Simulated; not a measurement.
# Charge state −1 of V_Ta in LiTaO3 (R3c), part 2 of 2

One charge state (−1) of a vacancy in LiTaO3 (R3c), run in a cell of 80 host atoms with 1 Ta taken out.

Plane-wave PAW DFT, PBEsol; relaxation and single points of a defect supercell at fixed charge in a uniform background.

So far: Starting point; Geometry, PBEsol.

**3. Single point on the relaxed structure**

Level of this step: plane-wave PAW DFT, PBEsol; single point of a charged defect supercell on the structure relaxed with PBEsol.

Defect states can disperse in a cell of this size, so the energy is taken again at a 2×2×2 shifted mesh, on the relaxed structure. This run also reports how far each state near the gap is spread, and the spin density at the nuclei.

The sampling is now a 2×2×2 shifted mesh.

Contents of qm1_M2.point/input.yaml:

```yaml
crystal:
  checkpoint: "../qm1_M2.relax.run"
  host: checkpoint
total_charge: -1
basis:
  ecutwfc: 420
  xc_grid: 2
hamiltonian:
  xc: pbesol
kpoints:
  mp_grid: { grid: [2, 2, 2], shift: [0.5, 0.5, 0.5] }
magnetization:
  spin_polarized: true
  initial_magnetization: 2
  spin_locking: { lock_magnetization: hard }
scf:
  occupations: { method: fermi_dirac, width: 0.01 }
  max_iter: 80
output:
  forces: true
  eigenvalues: true
  charged_corrections:
    epsilon: [5.06, 5.06, 5.17]
    static_epsilon: [42.66, 42.66, 37.55]
    defect_position: [0.499596, 0.499596, 0.499596]
  eigenstates: { localisation: true }
  populations: true
  efg: {}
  band_densities: [{ bands: [v1, v1] }, { bands: [c1, c1] }]
  write_density: true
  write_potential: true
  volumetric_format: npy
checkpoint:
  read: "../qm1_M2.relax.run"
  write: "../qm1_M2.point.run"
  compress: false
  write_wavefunctions: false
  write_every: 100000
```

The run is started by

```
$ dft run input.yaml --threads 4 --pin off --max-ram 14131MiB --backend cpu --events-out ev --progress --plain --runs-dir out
```

Numbers of over 12 decimals in the logs are rounded to 6 here.

Log:

```text
[...]
crystal.checkpoint: the structure is that of <dir>, a `relax` run, at its step 18: its result, under pbesol at a charge of -1 e; 79 atoms read, 0 with a starting moment; crystal.structure_sha256 for this input is
Ta: output.efg is read without spin–orbit coupling, which moves field gradients at and beside such atoms by some per cent and up to a factor of two; PAW files take it under magnetization.noncollinear and magnetization.spin_orbit
[...]
Crystal: 79 atoms, lattice volume = 840.170 Å³
Basis set: ecut = 420 eV, 16399 PW (Γ), exchange–correlation on 150×150×150 points (8 copies of the dense FFT grid, shifted against one another)
Bands: 346, of which v1, the nominal top of the filled ones, is band 266 counted from 1 (265 counted from 0)
Symmetry: 1 space group operations
[...]
k-points: 4 of 8 (time reversal used)
[...]
Starting moments: Σ|m| = 2 μB on 79 of 79 sites; this step starts from the density that it was given
[...]
SCF iter   8: F=-177338.087526 eV  HF=-177338.087526 eV  |F-HF|=3.48e-8  |Δ(HF+E_count)|=   5.96e-8  Δρ=1.96e-6 (↑1.30e-6 ↓1.96e-6)  dr2=7.67e-8  dr2_m=5.36e-9  M=2.000 μB ∫|m|=4.285 μB  ethr=1.88e-11  ⟨swp⟩=10.8  Hψ=15143  notcnv=0
SCF 1 converged in 8 iterations: F = -177338.087526 eV  dr2 = 7.67e-8
[...]
SCF converged after 8 iterations
Stability checked in part: among states of this total moment the steps that led to this state did not find it unstable. No probe was made; neither looks for a lower state of another moment (fixed_total_moment; see scf.lower_state_search)
Magnetization: 2.0000 μB (267.0000 up, 265.0000 down)
Absolute magnetization: 4.2911 μB (∫|ρ↑−ρ↓|, with the PAW one-centre terms)
[...]
Per-site moments (μB) at R_I (Å): [(1.8332689861161787e-5, 0.819866), (0.000727558, 0.801901), (-0.000131767, 0.787766), [... 76 left out ...]
Free energy (F): -177338.087526 eV
[...]
Internal energy: -177338.087526 eV  (E = F + TS)
E sigma→0 (E₀):  -177338.087526 eV
Fermi energy:    7.446266 (↑ 7.429663, ↓ 7.580093) eV
[...]
--- Forces (eV/Å), atoms counted from 1 ---
  atom   1  Li    -0.00179103     0.00114798     0.00301899
  atom   2  Li     0.00624159     0.00076393    -0.00078689
  [... 11 atoms left out ...]
  atom  14  O      0.00106014     0.00899563     0.01152844
  [... 14 atoms left out ...]
  atom  29  O      0.01520145    -0.03798964     0.01451861
  atom  30  Li    -0.00005242    -0.00624407     0.00194925
  [... 5 atoms left out ...]
  atom  36  O     -0.00377354    -0.00924680    -0.00196849
  [... 11 atoms left out ...]
  atom  48  O      0.00736758     0.00152911     0.00070276
  [... 1 atom left out ...]
  atom  50  Li    -0.00288600     0.00073279     0.00661231
  [... 4 atoms left out ...]
  atom  55  O      0.00769215     0.00334844    -0.00159191
  [... 4 atoms left out ...]
  atom  60  Li     0.00356530    -0.00392586     0.00504485
  [... 6 atoms left out ...]
  atom  67  O     -0.00752743     0.00517402     0.00926469
  [... 12 atoms left out ...]
  max |Σ_I F_I| component: 8.76e-5 eV/Å
--- PAW observables at the nuclei: V_zz in 10²¹ V/m², potentials from the cell's mean, atoms counted from 1 ---
  [... 2 lines on atoms farther from the defect left out ...]
  atom   2  Li V_zz =    +0.051157   η = 0.4239   by run symmetry: allowed
            electrostatic potential = -173.624310 V   contact ρ = 92.967450 e/Å³   contact ρ_s (e/Å³): all electrons +0.006620, valence +0.006618
  [... 22 lines on atoms farther from the defect left out ...]
  atom  14  O  V_zz =    -3.700353   η = 0.1267   by run symmetry: allowed
[...]
atom  29  O  V_zz =   +15.717747   η = 0.1217   by run symmetry: allowed
[...]
atom  30  Li V_zz =    +0.094028   η = 0.4891   by run symmetry: allowed
[...]
atom  36  O  V_zz =   +17.723806   η = 0.1128   by run symmetry: allowed
[...]
atom  48  O  V_zz =    -2.905358   η = 0.1884   by run symmetry: allowed
[...]
atom  50  Li V_zz =    +0.129139   η = 0.8890   by run symmetry: allowed
[...]
atom  55  O  V_zz =   +17.219390   η = 0.1223   by run symmetry: allowed
[...]
atom  60  Li V_zz =    +0.108947   η = 0.5604   by run symmetry: allowed
[...]
atom  67  O  V_zz =   +18.279783   η = 0.1554   by run symmetry: allowed
[...]
F Makov-Payne    = n/a  (the rows are of the electrons' constant alone; dft place-levels tells what screens the charge)
[...]
--- Band table (eV; the first three rows and the last of 8) ---
[...]
[... further k-points left out ...]
--- Löwdin populations: 79 sites ---
  site symbol       q [e]    m [muB]
     0     Li      2.2867    -0.0001
     1     Li      2.2768     0.0012
  [... 11 atoms left out ...]
    13      O      6.7079     0.0028
  [... 14 atoms left out ...]
    28      O      6.5755    -0.5986
    29     Li      2.2831     0.0000
  [... 5 atoms left out ...]
    35      O      6.5720     0.6981
  [... 11 atoms left out ...]
    47      O      6.7105    -0.0053
  [... 1 atom left out ...]
    49     Li      2.2787    -0.0019
  [... 4 atoms left out ...]
    54      O      6.5696     0.6848
  [... 4 atoms left out ...]
    59     Li      2.2838    -0.0015
  [... 6 atoms left out ...]
    66      O      6.5725     0.7116
  [... 12 atoms left out ...]
  spilling = 0.005343 (of n_electrons = 532.000000)
--- Band densities, each state counted as filled ---
  window                                       electrons  max residual (eV)  cut levels
  bands: [v1, v1]                    1.000000 + 1.000000             1.4e-4           0
  bands: [c1, c1]                    1.000000 + 1.000000             1.4e-4           0
```

It took 3.2 min on 4 threads of Arm Neoverse V2, shared host; peak memory 5.7 GiB; 12 min of CPU time.

Under PBEsol at a 2×2×2 shifted mesh the largest force component on this structure is 0.13 eV/Å, so it isn't at rest in these settings.

From eigenstates.tsv, first k-point; energies on the run's zero. The participation number counts the atoms that a state is spread over, of 79; bands count from 0.

| spin | band | energy (eV) | occupation | participation | largest share on | share |
| --- | --- | --- | --- | --- | --- | --- |
| down | 259 | 7.002 | 1.00 | 27.9 | O14 | 0.10 |
| down | 260 | 7.072 | 1.00 | 17.2 | O36 | 0.15 |
| down | 261 | 7.106 | 1.00 | 25.1 | O67 | 0.12 |
| down | 262 | 7.165 | 1.00 | 15.8 | O36 | 0.18 |
| down | 263 | 7.196 | 1.00 | 12.8 | O14 | 0.20 |
| down | 264 | 7.261 | 1.00 | 12.7 | O48 | 0.19 |
| down | 265 | 7.893 | 0.00 | 7.1 | O67 | 0.25 |
| down | 266 | 8.105 | 0.00 | 4.8 | O55 | 0.33 |
| down | 267 | 8.171 | 0.00 | 3.7 | O36 | 0.47 |
| down | 268 | 11.027 | 0.00 | 19.7 | Ta42 | 0.10 |
| down | 269 | 11.099 | 0.00 | 22.8 | Ta3 | 0.09 |
| up | 261 | 6.961 | 1.00 | 31.1 | O14 | 0.08 |
| up | 262 | 6.976 | 1.00 | 28.0 | O39 | 0.09 |
| up | 263 | 7.046 | 1.00 | 35.5 | O29 | 0.06 |
| up | 264 | 7.072 | 1.00 | 27.0 | O64 | 0.09 |
| up | 265 | 7.152 | 1.00 | 9.9 | O14 | 0.24 |
| up | 266 | 7.229 | 1.00 | 9.3 | O48 | 0.23 |
| up | 267 | 7.647 | 0.00 | 3.2 | O29 | 0.50 |
| up | 268 | 11.024 | 0.00 | 19.6 | Ta42 | 0.10 |
| up | 269 | 11.096 | 0.00 | 22.6 | Ta3 | 0.09 |
| up | 270 | 11.163 | 0.00 | 21.3 | Ta3 | 0.11 |
| up | 271 | 11.313 | 0.00 | 20.5 | Ta53 | 0.11 |

Under PBEsol at the first k-point of a 2×2×2 shifted mesh, the highest filled state is spin down, spread over 13 of 79 atoms, and the lowest empty one, 0.39 eV above it, is spin up, spread over 3 of 79 atoms.

Valence electrons by atom (Löwdin), nearest atoms first, with the excess over far atoms of the same element, which can also hold differences between inequivalent host sites (the log counts sites from 0):

| atom | distance from the centre (Å) | electrons | excess |
| --- | --- | --- | --- |
| O48 | 2.20 | 6.711 | -0.030 |
| O14 | 2.21 | 6.708 | -0.033 |
| O36 | 2.25 | 6.572 | -0.169 |
| O67 | 2.26 | 6.572 | -0.168 |
| O55 | 2.29 | 6.570 | -0.171 |
| Li2 | 2.42 | 2.277 | -0.009 |
| O29 | 2.48 | 6.576 | -0.165 |
| Li50 | 2.81 | 2.279 | -0.008 |

The largest moments in the atoms' spheres: O67 0.58, O36 0.57, O55 0.56, O29 -0.49, O27 -0.26, O56 0.23 μB.

Spin density in the ac plane at fractional y = 0.500, through the centre, with atoms of Ta within 0.45 Å of it.

Ten even steps from '0' (-0.01 e/Å³) to '9' (0.15 e/Å³), each cell a mean:
```
0000000000000000000000000000000
0000000000000000000000000000000
0000000000000000000000000000000
0000000111000000000000000000000
0000000244100000000000000000000
0000000147211000001000000000000
0000000001298310000000000000000
0000000000058520000000000000000
0000000000012210000000000000000
0000000000000000000000000000000
0000000000000000000000000000000
0000000000000000000000000000000
0000000000000000000000000000000
0000000000000000000000000000000
0000000000000000000000000000000
0000000000000000000000000000000
0000000000000000000000000000000
0000000000000000000000000000000
0000000000000000000000000011000
0000000000000000000000000000000
0000000000000000000000000000000
0000000000000000000000000000000
0000000000000000000000000000000
0000000000000000000000000000000
```
Columns run along a (10.9 Å), rows up along c (10.9 Å). Atoms in or near the plane, at fractional coordinates: Ta at (0.50, 0.00), Ta at (0.00, 0.51), Ta at (0.00, 0.00).

Electrostatic potential energy in the ac plane at fractional y = 0.500, through the centre, with atoms of Ta within 0.45 Å of it. With pseudopotentials it is smooth inside the atoms' cores, unlike the true potential.

Values in eV, 13 rows by 16 columns, each cell a mean:
```
-38 -20   8  13  12  12   7 -17 -37 -21   7  13  13  11   7 -18
  1  -1   8  12  11  10  11  10   1  -1   8  12  12  10  11  10
  9  -3  10  13   9   4  10  12   6 -11   7  13  13  10  10  12
 14  10  10  12  10  -8   5  13  13   4   6  12  13   2  -8  11
 11  13  13  12  13  14  13  14  14  14  13  12  12  10  -3   3
-17   6  13  14  14  15  15  15  15  14  14  13  13   9  -9 -31
-42 -17   9  13  13  12  14  15  15  15  14  14  13  11   0 -33
-17 -12   6  13  12   9   9  14  15  15  15  13  12  11  10   2
  8   1  10  13  13  11   9  12  12  10  14  14  12  10  10  12
 12  -1   7  13  14   8   7  13  12  -5   5  13  13   6   5  12
 13  13  12  12  13   6 -11   9  14  13  11  12  13   6 -13   7
  4  12  13  12  12   9  -3 -10   3  12  13  13  13   9  -3  -9
-34  -2  12  14  13  11  -8 -41 -35  -3  12  14  13  10  -9 -41
```
Columns run along a (10.9 Å; values clipped at the 3rd and 97th percentile), rows up along c (10.9 Å). Atoms in or near the plane, at fractional coordinates: Ta at (0.50, 0.00), Ta at (0.00, 0.51), Ta at (0.00, 0.00).

Valence density in the ac plane at fractional y = 0.500, through the centre, with atoms of Ta within 0.45 Å of it. It is the smooth field of the valence electrons, not physical close to the nuclei.

Ten even steps from '0' (0.0 e/Å³) to '9' (4.3 e/Å³), each cell a mean:
```
9951000000000159983000000000138
5641000000000013552000000000002
1110000000000000111000000000000
1111000000000000121000000000000
0232100011100000144200000000000
0123100013421000025410000121000
0001100002442000001210000135310
0000000000111000000000000014420
0000000000000000000000000001221
1000000000000000000000000000233
7300000000000000000000000000379
9830000000000000000000000000279
9961000000000000000000000010027
4541000000000000000000000000001
0110000000000000000000000000000
0121000000000000010000000000000
0243100000000000123100000000000
0123200000111000024310000122100
0001100000244100001210000135310
0000000000135310000000000014520
0000000000012210000000000001221
1000000000001232000000000000232
6200000000001588510000000000378
9720000000001499961000000000279
```
Columns run along a (10.9 Å), rows up along c (10.9 Å). Atoms in or near the plane, at fractional coordinates: Ta at (0.50, 0.00), Ta at (0.00, 0.51), Ta at (0.00, 0.00).

**4. Results**

```json
{
 "charge": "−1",
 "total moment": "2.00 μB, locked in the input",
 "energy over the lowest state of this charge, uncorrected": "0.56 eV",
 "energy gained in the first finished relaxation of this state as set up": "2.76 eV, from the randomly displaced start",
 "largest displacement from the ideal sites": "0.57 Å",
 "atoms nearest to the centre": "O 2.20, O 2.21, O 2.25, O 2.26, O 2.29, Li 2.42, O 2.48 Å",
 "highest filled state at the first k-point": "spin down, spread over 13 of 79 atoms",
 "lowest empty state at the first k-point": "0.39 eV above it, spin up, spread over 3 of 79 atoms",
 "largest moment in an atom's sphere": "0.58 μB on O67; 2 others come within a tenth of that"
}
```

In words: At charge −1 the cell relaxes by 2.76 eV from its start (a figure that depends in part on that start) in its first finished relaxation; after the last one (PBEsol) atoms stand up to 0.57 Å from the ideal sites; at the first k-point the highest filled state is spread over 13 of 79 atoms and the lowest empty one lies 0.39 eV above it. Another run of this charge, with another spin or start, lies 0.56 eV lower under PBEsol at a 2×2×2 shifted mesh, so this is not the ground state. The energy fell by 2.764 eV from the randomly displaced start; against the sites as typed, Li2 ends farthest off, by 0.57 Å, once the mean shift is taken out. Keep in mind: PBEsol makes the gap too small and tends to spread out bound carriers; spin–orbit coupling, which can matter with heavy atoms, is left out; force components of up to 0.13 eV/Å remain in a run at the final settings.

[Logs are printed without paths, hosts, clocks, repeated set-up lines and the standing remarks that a program may print on its own settings, such as how far it seeks lower states.]

[Hosts, paths, dates, database ids (printed as entryN), source tags and the programs' standing remarks are cut or masked in the printed files.]

[A defect's name tells the site on which it was built; relaxed atoms can leave that site.]

[For some hosts the program warned that the k-mesh of the response run may be too coarse for force constants and the static dielectric constant; such warnings are not shown here.]
